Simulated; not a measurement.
# Charge state 0 of V_O (site 2) in K2MoO4 (C2/m), part 2 of 2

One charge state (0) of a vacancy in K2MoO4 (C2/m), run in a cell of 56 host atoms with 1 O taken out.

Plane-wave PAW DFT, PBEsol; relaxation and single points of a defect supercell.

So far: Set-up; Geometry, PBEsol.

**3. Single point on the relaxed structure**

Level of this step: plane-wave PAW DFT, PBEsol; single point of a neutral defect supercell on the structure relaxed with PBEsol.

Defect states can disperse in a cell of this size, so the energy is taken again at a 2×2×2 shifted mesh, on the relaxed structure. This run also reports how far each state near the gap is spread.

The sampling is now a 2×2×2 shifted mesh.

q0.point/input.yaml

```yaml
crystal:
  checkpoint: "../q0.relax.run"
  host: checkpoint
basis:
  ecutwfc: 420
  xc_grid: 2
hamiltonian:
  xc: pbesol
kpoints:
  mp_grid: { grid: [2, 2, 2], shift: [0.5, 0.5, 0.5] }
scf:
  occupations: { method: fermi_dirac, width: 0.01 }
  max_iter: 60
output:
  forces: true
  eigenvalues: true
  charged_corrections:
    epsilon: [2.71, 2.75, 2.72]
    static_epsilon: [[6.43, 0.0, -0.24], [0.0, 13.84, 0.0], [-0.24, 0.0, 5.46]]
    defect_position: [0.636566, 0.724673, 0.363434]
  eigenstates: { localisation: true }
  populations: true
  band_densities: [{ bands: [v1, v1] }, { bands: [c1, c1] }]
  write_density: true
  write_potential: true
  volumetric_format: npy
checkpoint:
  read: "../q0.relax.run"
  write: "../q0.point.run"
  compress: false
  write_wavefunctions: false
  write_every: 100000
```

On the command line:

```
> dft run input.yaml --threads 4 --pin off --max-ram 7536MiB --backend cpu --events-out ev --progress --plain --runs-dir out
```

Numbers of over 12 decimals in the logs are rounded to 6 here.

The log of the run:

```text
[...]
crystal.checkpoint: the structure is that of <dir>, a `relax` run, at its step 6: its result, under pbesol at a charge of 0 e; 55 atoms read, 0 with a starting moment; crystal.structure_sha256 for this input is
[...]
Crystal: 55 atoms, lattice volume = 1005.578 Å³
Basis set: ecut = 420 eV, 19613 PW (Γ), exchange–correlation on 144×160×192 points (8 copies of the dense FFT grid, shifted against one another)
Bands: 276, of which v1, the nominal top of the filled ones, is band 221 counted from 1 (220 counted from 0)
Symmetry: 1 space group operations
[...]
k-points: 4 of 8 (time reversal used)
[...]
Stability of the state it starts from, as read at its close in the unpolarized treatment: not read negative (Ritz values of 1 − χ₀K, real part plus size of imaginary part, from 1.0 to 1.1, by its mixing steps under no symmetry)
[...]
iter 1 solved again at ethr=2.30e-7 eV; its pass at ethr=3.10e-3 eV (dr2=1.01e-3 eV) is discarded
[...]
SCF iter   7: F=-80857.894837 eV  HF=-80857.894837 eV  |F-HF|=1.97e-8  |Δ(HF+E_count)|=   1.04e-7  Δρ=1.22e-6  dr2=2.11e-8  ethr=2.26e-11  ⟨swp⟩=8.8  Hψ=5975  notcnv=0
SCF 1 converged in 7 iterations: F = -80857.894837 eV  dr2 = 2.11e-8
[...]
SCF converged after 7 iterations
Free energy (F): -80857.894837 eV
[...]
Internal energy: -80857.894837 eV  (E = F + TS)
E sigma→0 (E₀):  -80857.894837 eV
Fermi energy:    6.853346 eV
[...]
--- Forces (eV/Å), atoms counted from 1 ---
  atom   1  K     -0.00104068    -0.00323631    -0.00003657
  atom   2  K     -0.00732427    -0.00195517    -0.00471564
  [... 2 atoms left out ...]
  atom   5  K      0.00314357    -0.00682702    -0.00162390
  [... 2 atoms left out ...]
  atom   8  K      0.00463278     0.00734041    -0.00225792
  [... 2 atoms left out ...]
  atom  11  K     -0.00291914    -0.00281194     0.00185201
  [... 3 atoms left out ...]
  atom  15  K     -0.00518891     0.00356433     0.00106848
  [... 7 atoms left out ...]
  atom  23  Mo    -0.02798267     0.00126116     0.00469003
  [... 5 atoms left out ...]
  atom  29  O      0.00625966     0.00748806    -0.00745964
  [... 6 atoms left out ...]
  atom  36  O      0.00545568    -0.01263755    -0.00577606
  [... 11 atoms left out ...]
  atom  48  O      0.00569737     0.02882239    -0.00832977
  [... 2 atoms left out ...]
  atom  51  O     -0.00942270    -0.00824368    -0.00390436
  [... 2 atoms left out ...]
  atom  54  O      0.00762049     0.00082098     0.00498603
  [... 1 atom left out ...]
  max |Σ_I F_I| component: 2.37e-5 eV/Å
--- Band table (eV) ---
[...]
[... further k-points left out ...]
--- Löwdin populations: 55 sites ---
  site symbol       q [e]
     0      K      8.1905
     1      K      8.1888
  [... 2 atoms left out ...]
     4      K      8.2140
  [... 2 atoms left out ...]
     7      K      8.2142
  [... 2 atoms left out ...]
    10      K      8.2003
  [... 3 atoms left out ...]
    14      K      8.2456
  [... 7 atoms left out ...]
    22     Mo     13.1184
  [... 5 atoms left out ...]
    28      O      6.6827
  [... 6 atoms left out ...]
    35      O      6.6832
  [... 11 atoms left out ...]
    47      O      6.7161
  [... 2 atoms left out ...]
    50      O      6.7155
  [... 2 atoms left out ...]
    53      O      6.6873
  [... 1 atom left out ...]
  spilling = 0.005919 (of n_electrons = 442.000000)
--- Band densities, each state counted as filled ---
  window                                       electrons  max residual (eV)  cut levels
  bands: [v1, v1]                               2.000000             1.8e-9           0
  bands: [c1, c1]                               2.000000             1.2e-4           0
```

It took 77 s on 4 threads of Arm Neoverse V1, shared host; peak memory 4.9 GiB; 5 min of CPU time.

In the SCF lines HF is the Harris–Foulkes energy and dr2 the Hartree energy of the density residual, in eV; the loop may stop once dr2 is under the threshold and the program's other checks hold. Hψ counts applications of the Hamiltonian.

Under PBEsol at a 2×2×2 shifted mesh the largest force component on this structure is 0.03 eV/Å.

From eigenstates.tsv, first k-point; energies on the run's zero. The participation number counts the atoms that a state is spread over, of 55; bands count from 0.

```
spin  band  energy (eV)  occupation  participation  largest share on  share
both   215        3.213        2.00           27.9               O50   0.05
both   216        3.232        2.00           25.7               O55   0.07
both   217        3.262        2.00           24.6               O52   0.08
both   218        3.308        2.00           19.7               O39   0.08
both   219        3.321        2.00           13.7               O49   0.15
both   220        6.001        2.00            2.3              Mo23   0.64
both   221        7.709        0.00            2.7              Mo23   0.57
both   222        7.778        0.00            2.8              Mo23   0.56
both   223        7.880        0.00           20.2              Mo19   0.11
both   224        8.005        0.00           12.3              Mo24   0.16
both   225        8.014        0.00           18.6              Mo21   0.11
```

Under PBEsol at the first k-point of a 2×2×2 shifted mesh, the highest filled state is spread over 2 of 55 atoms, and the lowest empty one, 1.71 eV above it, is spread over 3 of 55 atoms.

Valence electrons by atom (Löwdin), nearest atoms first, with the excess over far atoms of the same element, which can also hold differences between inequivalent host sites (the log counts sites from 0):

```
atom  distance from the centre (Å)  electrons  excess
Mo23                          1.93     13.118   0.657
 K15                          2.61      8.246   0.057
 O29                          2.73      6.683  -0.023
 O36                          2.74      6.683  -0.022
 K11                          2.79      8.200   0.012
 O54                          3.11      6.687  -0.018
  K5                          3.27      8.214   0.025
  K8                          3.29      8.214   0.026
```

Smooth density of the highest filled band in the ac plane at fractional y = 0.725, through the centre, with atoms of Mo and O within 0.45 Å of it.

Values in Å⁻³, 13 rows by 16 columns, each cell a mean:
```
0.00 0.00 0.00 0.00 0.00 0.00 0.00 0.00 0.00 0.00 0.00 0.00 0.00 0.00 0.00 0.00
0.00 0.00 0.00 0.00 0.00 0.00 0.00 0.00 0.00 0.00 0.00 0.00 0.00 0.00 0.00 0.00
0.00 0.00 0.00 0.00 0.00 0.00 0.00 0.00 0.00 0.00 0.00 0.00 0.00 0.00 0.00 0.00
0.00 0.00 0.00 0.00 0.00 0.00 0.00 0.00 0.00 0.00 0.00 0.00 0.00 0.00 0.00 0.00
0.00 0.00 0.00 0.00 0.00 0.00 0.00 0.00 0.00 0.00 0.00 0.00 0.00 0.00 0.00 0.00
0.00 0.00 0.00 0.00 0.00 0.01 0.04 0.08 0.02 0.00 0.00 0.00 0.00 0.00 0.00 0.00
0.00 0.00 0.00 0.00 0.00 0.01 0.07 0.25 0.20 0.11 0.05 0.02 0.01 0.00 0.00 0.00
0.00 0.00 0.00 0.00 0.01 0.03 0.01 0.05 0.15 0.34 0.15 0.05 0.01 0.00 0.00 0.00
0.00 0.00 0.00 0.00 0.00 0.00 0.01 0.02 0.04 0.06 0.04 0.02 0.01 0.00 0.00 0.00
0.00 0.00 0.00 0.00 0.00 0.00 0.00 0.00 0.01 0.01 0.01 0.00 0.00 0.00 0.00 0.00
0.00 0.00 0.00 0.00 0.00 0.00 0.00 0.00 0.00 0.00 0.00 0.00 0.00 0.00 0.00 0.00
0.00 0.00 0.00 0.00 0.00 0.00 0.00 0.00 0.00 0.00 0.00 0.00 0.00 0.00 0.00 0.00
0.00 0.00 0.00 0.00 0.00 0.00 0.00 0.00 0.00 0.00 0.00 0.00 0.00 0.00 0.00 0.00
```
Columns run along a (9.6 Å), rows up along c (13.7 Å). Atoms in or near the plane, at fractional coordinates: Mo at (0.52, 0.48), Mo at (0.52, 0.98), O at (0.36, 0.40), O at (0.35, 0.92), O at (0.15, 0.09), O at (0.15, 0.58), O at (0.64, 0.86), O at (0.86, 0.14), O at (0.87, 0.64).

Smooth density of the lowest empty band in the ac plane at fractional y = 0.725, through the centre, with atoms of Mo and O within 0.45 Å of it.

Ten steps, logarithmic in the rise over the least value, from '0' (0.00 Å⁻³) to '9' (0.45 Å⁻³), each cell a mean:
```
000000000000001100000000000
000000000000011000000000000
000000000000000000000000000
000000000000000000000000000
000000000000000000000000000
000000000000000000000000000
000000000000000000000000000
000000000000000000000000000
000000000000000000000000000
000000000000000000000000000
010000000001466300000000000
000000000002799654211000000
000000012211689975311000000
000000125750278732100000000
000000012541366531000000000
000000000220133321000000000
000000000000011111000000000
000000000000000100000000000
000000000000000000000000000
000000000000000000000000000
000000000000000000000000000
000000000000000000000000000
000000000000000000000000000
000000000000000000000000000
```
Columns run along a (9.6 Å), rows up along c (13.7 Å). Atoms in or near the plane, at fractional coordinates: Mo at (0.52, 0.48), Mo at (0.52, 0.98), O at (0.36, 0.40), O at (0.35, 0.92), O at (0.15, 0.09), O at (0.15, 0.58), O at (0.64, 0.86), O at (0.86, 0.14), O at (0.87, 0.64).

Electrostatic potential energy in the ac plane at fractional y = 0.725, through the centre, with atoms of Mo and O within 0.45 Å of it. With pseudopotentials it is smooth inside the atoms' cores, unlike the true potential.

Values in eV, 13 rows by 16 columns, each cell a mean:
```
  7   9   9  10   4 -18 -15 -34 -44 -33   0   9  10  10   7   0
  8   5   4   8   4 -16  -6   0  -7 -21 -33  -1  10   9   9   9
  4  -7  -8   4   8   8   8   8   9   4  -1   8   9   9   9   8
  8   6   6   8   8   6   4   6   8   8   7   8   9   4   0   9
 -2   3 -11  -2  10   9   8   8   9   8   8   8   9  -9 -20  -4
-36  -6  -8   1  10  10   9   5   0   4   8   9  10   7  -5 -37
 -3   6   9  10  10   8   0 -33 -43 -29   2   9  10   9   4 -13
  9   8   8   9   6 -26 -28 -16 -23  -8   8  10  10  10   9   8
  6  -3  -5   5   8   2   3   9   9  10  10   9   9   8   8   8
  6   0  -2   5   7   7   7   7   8   8   8   8   9   9   9   9
  7   8   5   7   9   7   6   7   8   7   7   8   8 -11 -16   6
-23  -5 -25  -7  10   9   9   9   9   9   9   9   9   3  -7 -25
-21   1   7  10  10   9   6  -6 -16  -6   6   9   9   8  -2 -26
```
Columns run along a (9.6 Å; values clipped at the 3rd and 97th percentile), rows up along c (13.7 Å). Atoms in or near the plane, at fractional coordinates: Mo at (0.52, 0.48), Mo at (0.52, 0.98), O at (0.36, 0.40), O at (0.35, 0.92), O at (0.15, 0.09), O at (0.15, 0.58), O at (0.64, 0.86), O at (0.86, 0.14), O at (0.87, 0.64).

From the caveats of place-levels on the PBEsol run of this state at a 2×2×2 shifted mesh, each cut to its opening words:

- charge 0: its displacements don't fall off away from the defect: farther atoms stand 0.015 Å off the host's places

**4. Results**

| Quantity | Value |
| --- | --- |
| charge | 0 |
| total moment | none, the run has no spin polarisation |
| energy gained in the first finished relaxation of this state as set up | 1.57 eV, from the randomly displaced start |
| largest displacement from the ideal sites | 0.24 Å |
| atoms nearest to the centre | Mo 1.93, K 2.61, O 2.73, O 2.74, K 2.79, O 3.11 Å |
| highest filled state at the first k-point | spread over 2 of 55 atoms |
| lowest empty state at the first k-point | 1.71 eV above it, spread over 3 of 55 atoms |

What this shows: At charge 0 the cell relaxes by 1.57 eV from its start (a figure that depends in part on that start) in its first finished relaxation; after the last one (PBEsol) atoms stand up to 0.24 Å from the ideal sites; at the first k-point the highest filled state is spread over 2 of 55 atoms and the lowest empty one lies 1.71 eV above it. place-levels (PBEsol) holds charge 0 at 0 μB, and puts (+1/0) at 2.09 eV (no change of the lowest state) and (0/−1) at 4.33 eV (with band filling) above the valence top, with a gap of 4.33 eV. The energy fell by 1.574 eV from the randomly displaced start; against the sites as typed, O36 ends farthest off, by 0.24 Å, once the mean shift is taken out. What this leaves open: PBEsol makes the gap too small and tends to spread out bound carriers.

[Logs are printed without paths, hosts, clocks, repeated set-up lines and the standing remarks that a program may print on its own settings, such as how far it seeks lower states.]

[Hosts, paths, dates, database ids (printed as entryN), source tags and the programs' standing remarks are cut or masked in the printed files.]

[A defect's name tells the site on which it was built; relaxed atoms can leave that site.]

[For some hosts the program warned that the k-mesh of the response run may be too coarse for force constants and the static dielectric constant; such warnings are not shown here.]
